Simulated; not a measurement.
# Second-order optical response of CuI (Marshite)

How strongly does CuI (Marshite) double the frequency of light? The cell comes from an older database entry, whose edges can differ from later determinations, mostly by under a per cent.

Method: DFT, PBE, plane-wave PAW, default files, scalar-relativistic, independent-particle optical response without local fields.

The database entry behind the starting cell differs from later determinations by our own check (about 0.15 % long (mineral sample)), so it need not match the best structure at ambient conditions.

## (1) The structure

The structure is cubic, space group F-43m (No. 216). The conventional cell has a = 6.063 Å, b = 6.063 Å, c = 6.063 Å, α = 90.00°, β = 90.00°, γ = 90.00°. I has 4 Cu at 2.63 Å nearest. Cu has 4 I at 2.63 Å nearest. Farther neighbours and most contacts between anions are not listed.

## (2) Ground state and bands

First the ground state: is it a metal or has it a gap?

This step: DFT, PBE, plane-wave PAW, default files, scalar-relativistic, ground state.

The input, input.yaml:

```yaml
crystal:
  lattice:
    - [0.0, 3.0315, 3.0315]
    - [3.0315, 0.0, 3.0315]
    - [3.0315, 3.0315, 0.0]
  atoms:
    - { symbol: I, position: [0.0, 0.0, 0.0] }
    - { symbol: Cu, position: [0.75, 0.75, 0.75] }
kpoints:
  mp_grid: { grid: [6, 6, 6] }
  band_path:
    path:
      - [[0.0, 0.0, 0.0], [0.5, 0.0, 0.5], [0.5, 0.25, 0.75], [0.375, 0.375, 0.75], [0.0, 0.0, 0.0], [0.5, 0.5, 0.5], [0.625, 0.25, 0.625], [0.5, 0.25, 0.75], [0.5, 0.5, 0.5], [0.375, 0.375, 0.75]]
      - [[0.625, 0.25, 0.625], [0.5, 0.0, 0.5]]
    npoints: 6
scf:
  occupations: { method: fermi_dirac, width: 0.05 }
  n_extra_bands: 6
hamiltonian:
  xc: pbe
  pseudopotentials: { kind: paw }
output:
  forces: true
  stress: true
  populations: true
  write_bands: true
  write_density: true
  write_potential: true
  elf: true
  volumetric_format: npy
```

Run with:

```bash
$ dft run input.yaml --threads 4 --pin off --max-ram 8192MiB --backend cpu --events-out ev --progress --plain --runs-dir out
```

Numbers of over 12 decimals in the logs are rounded to 6 here.

Output:

```text
[...]
Crystal: 2 atoms, lattice volume = 55.719 Å³
Basis set: ecut = 420 eV, 1067 PW (Γ), exchange–correlation on 60×60×60 points (8 copies of the dense FFT grid, shifted against one another)
Bands: 24, of which v1, the nominal top of the filled ones, is band 18 counted from 1 (17 counted from 0)
[...]
Space group: F-43m (ITA 216), of the structure as read, at distance tolerance 3.8e-5 Å
k-points: 16 of 216 (time reversal used)
[...]
preconditioner: auto → none  [insulator: Δε(μ)=1.133 eV  Ē_g=10.437 eV  σ=0.050 eV  W_gap=1.00  n_scr=14 (ndim 8)  ℏωp=21.1 eV  f_vac=0.179  D(μ)=0.00/eV (n_scr^D=0)  ε∞_Penn≈5.1]
[...]
SCF 1 converged in 6 iterations: F = -14138.363596 eV  dr2 = 6.46e-9
[...]
SCF converged after 6 iterations
Free energy (F): -14138.363596 eV
[...]
Fermi energy:    8.748150 eV
[...]
```

Wall time 0.6 s (4 threads of AMD EPYC 9R45, shared host); peak memory 0.4 GiB.

This step gave:

```
free energy                  : -14138.3636 eV
Fermi energy                 : 8.748 eV
gap by band count            : 1.121 eV
electrons                    : 36
symmetry operations          : 24
pressure                     : 0.3333 GPa
volume                       : 55.72 Å³
gap on the path              : 1.121 eV
least direct gap on the path : 1.121 eV
```

There is a gap, 1.12 eV on the path. The cell is left with a pressure of 0.3 GPa, as it stands unrelaxed at this level.

## (3) Spectrum

The spectrum is a sum over vertical transitions between filled and empty bands at the fixed density, so many empty bands are needed.

This step: DFT, PBE, plane-wave PAW, default files, scalar-relativistic, independent-particle optical response without local fields.

input.yaml, the sections that differ from step 2:

```yaml
kpoints:
  mp_grid: { grid: [6, 6, 6] }
scf:
  occupations: { method: fixed }
output:
  optics:
    e_range: [0, 22]
    de: 0.05
    sigma: 0.2
    nscf_kmesh: { grid: [10, 10, 10] }
    bands: { spectra_wanted_up_to: 22 }
# crystal, hamiltonian: as in step 2
```

Output:

```text
[...]
Crystal: 2 atoms, lattice volume = 55.719 Å³
Basis set: ecut = 420 eV, 1067 PW (Γ)
Bands: 22, of which v1, the nominal top of the filled ones, is band 18 counted from 1 (17 counted from 0)
Symmetry: 24 space group operations
[...]
k-points: 16 of 216 (time reversal used)
[...]
SCF iter   1: F=—  HF=-14138.363670 eV  |F-HF|=—  |Δ(HF+E_count)|=         —  Δρ=1.30e-3  dr2=7.13e-4  ethr=1.77e-3  ⟨swp⟩=5.1  Hψ=1430  notcnv=0  defer=28
[...]
SCF iter  10: F=-14138.363597 eV  HF=-14138.363597 eV  |F-HF|=1.82e-12  |Δ(HF+E_count)|=  1.82e-12  Δρ=2.79e-8  dr2=2.82e-13  ethr=1.00e-12  ⟨swp⟩=6.3  Hψ=1218  notcnv=0
SCF 1 converged in 10 iterations: F = -14138.363597 eV  dr2 = 2.82e-13
[...]
NSCF: frozen V_eff on 47 k-points
[...]
output.optics: what the bands over the 50 summed would add to eps1, eps2 and the energy-loss function is held between a lower and an upper bound (8 Lanczos steps). eps1, eps2 and their loss function (loss_summed_bands) are given on every row as the summed bands alone make them. Along an axis, on a row where the two bounds hold the loss function to about 1 % of the greater of itself and 0.5 % of |1/eps|, its cell (loss_completed) is given, with the completed eps1 and eps2 that it is formed of (a cell that is left empty reads nan in the table and null in the record). The two bounds hold it so along every axis on all 441 rows up to 22.000 eV. [rest of the remark cut]
SCF converged after 10 iterations
Free energy (F): -14138.363597 eV
[...]
Internal energy: -14138.363597 eV  (E = F + TS)
E sigma→0 (E₀):  -14138.363597 eV
Fermi energy:    8.157442 eV
[...]
--- Band table (eV; the first three rows and the last of 16) ---
  k-point 0: bands = [... 14 lower, 6.3085, 8.1574, 8.1574, 8.1574, 9.2782, 13.0325, 13.0325, 13.0325]
  k-point 1: bands = [... 14 lower, 6.2996, 7.2909, 7.9641, 7.9641, 10.2071, 13.0299, 13.3802, 13.3802]
  k-point 2: bands = [... 14 lower, 6.3106, 6.6040, 7.6175, 7.6175, 10.3875, 13.6406, 13.6406, 14.5709]
  k-point 15: bands = [... 14 lower, 6.2660, 6.3912, 6.5815, 6.8618, 12.0144, 12.0595, 15.2502, 15.3167]
```

Elapsed: 6 s, on 4 threads; peak memory 0.9 GiB.

In the SCF lines HF is the Harris–Foulkes energy and dr2 the Hartree energy of the density residual, in eV; the loop may stop once dr2 is under the threshold and the program's other checks hold. Hψ counts applications of the Hamiltonian.

Numbers from this step:

- electronic dielectric constant ε∞, mean over x, y and z (by symmetry where fewer were run): 6.802
- absorption onset, first axis (α over 10⁴ cm⁻¹, or the direct gap if that lies higher): 1.204 eV
- main peak of Im epsilon, first axis: 6.888 eV
- photocurrent from vertical transitions in a film 500 nm thick on a perfect mirror (two passes), AM1.5G, no front reflection, all carriers collected: 39.23 mA/cm²
- least direct gap on the mesh: 1.121 eV
- bands summed: 50
- spectra valid up to: 31.80 eV
- program's estimate of the k-sum error in Im epsilon: 0.05 %
- electrons in the f-sum: 19.96

The Im ε, any direction has structure finer than the step of the table below, so its rows give means over 1 eV, whole bins alone (the curve runs from 0 to 22 eV). Peaks (eV: height): 4.3: 9.68, 6.0: 9.72, 6.9: 11.9.

Im ε, any direction against photon energy; means over each step:

```csv
photon energy (eV),"Im ε, any direction"
1,0.270
2,1.25
3,3.53
4,5.61
5,5.54
6,8.03
7,9.07
8,3.73
9,4.01
10,2.46
11,1.31
12,1.17
13,1.02
14,0.872
15,0.795
16,0.645
17,0.623
18,0.520
19,0.431
20,0.350
21,0.287
```

## (4) Second-order susceptibility

The static χ(2) follows from first-order wave functions by the 2n+1 theorem, local fields included.

This step: DFT, PBE, plane-wave PAW, default files, scalar-relativistic, static second-order response by perturbation theory.

input.yaml, the sections that differ from step 3:

```yaml
dielectric:
  raman: true
# crystal, kpoints, scf, hamiltonian: as in step 3
# output: removed
```

Output:

```text
[...]
Crystal: 2 atoms, lattice volume = 55.719 Å³
Basis set: ecut = 420 eV, 1067 PW (Γ), exchange–correlation on 60×60×60 points (8 copies of the dense FFT grid, shifted against one another)
Bands: 22, of which v1, the nominal top of the filled ones, is band 18 counted from 1 (17 counted from 0)
[...]
k-points: 46 of 216 (irreducible under 4 space group operations, time reversal used)
[...]
SCF 1 converged in 8 iterations: F = -14138.363596 eV  dr2 = 8.92e-11
[...]
DFPT response loops at Γ: preconditioner auto → none (the input reference at scf.mixing.eps_inf says where Resta's filter doesn't serve); β = 0.50; Broyden in place of MSR1
[...]
Bands: 19, of which v1, the nominal top of the filled ones, is band 18 counted from 1 (17 counted from 0)
k-points: 60
[...]
SCF 1 converged in 6 iterations: F = -14138.365186 eV  dr2 = 6.70e-11
[...]
SCF converged after 8 iterations
Free energy (F): -14138.363596 eV
[...]
Fermi energy:    8.157436 eV
[...]
ε∞ (high-frequency dielectric tensor):
[...]
solved inside a basis spanned on kpoints, on 8×8×8 k-points transformed towards the longest dipole: ε∞ is read to err by 1.8e-2, Z* by 2.0e-2 e (field_mesh: kpoints solves on kpoints); Z* is corrected for what the basis lacks
[...]
```

Wall time 32 s (4 threads); peak memory 0.99 GiB; 2 min of CPU time.

Read-outs, printed or worked out from the files:

| Quantity | Value |
| --- | --- |
| largest chi(2) component at low energy | 0.4802 pm/V |

Static second-order susceptibility; symmetry ties some of these components together. Chi2, by row:

```csv
component,χ(2) (pm/V),d (pm/V)
xyz,-0.48,-0.24
```

## (5) What came out

- gap on the path: 1.12 eV
- least direct gap on the path: 1.12 eV
- electronic dielectric constant ε∞, mean over x, y and z (by symmetry where fewer were run) (independent particles): 6.80
- absorption onset, first axis (α over 10⁴ cm⁻¹, or the direct gap if that lies higher): 1.20 eV
- main peak of Im epsilon, first axis: 6.89 eV
- photocurrent from vertical transitions in a film 500 nm thick on a perfect mirror (two passes), AM1.5G, no front reflection, all carriers collected: 39.2 mA/cm²
- largest chi(2) component at low energy (second-order susceptibility): 0.480 pm/V

What this shows: The largest component at low energy is 0.480 pm/V. In the base spectrum excitons and phonon-assisted transitions are missing, and so are local fields; PBE gaps are as a rule too small, which pulls the onset down and ε∞ up. In the base run ε includes the program's bounded estimate of what the bands above those summed add. Spin-orbit coupling is left out although heavy atoms are present.

[Logs are printed without paths, hosts, clocks, repeated set-up lines and the standing remarks that a program may print on its own settings, such as how far it seeks lower states.]

[Hosts, paths, dates, database ids (printed as entryN), source tags and the programs' standing remarks are cut or masked in the printed files.]
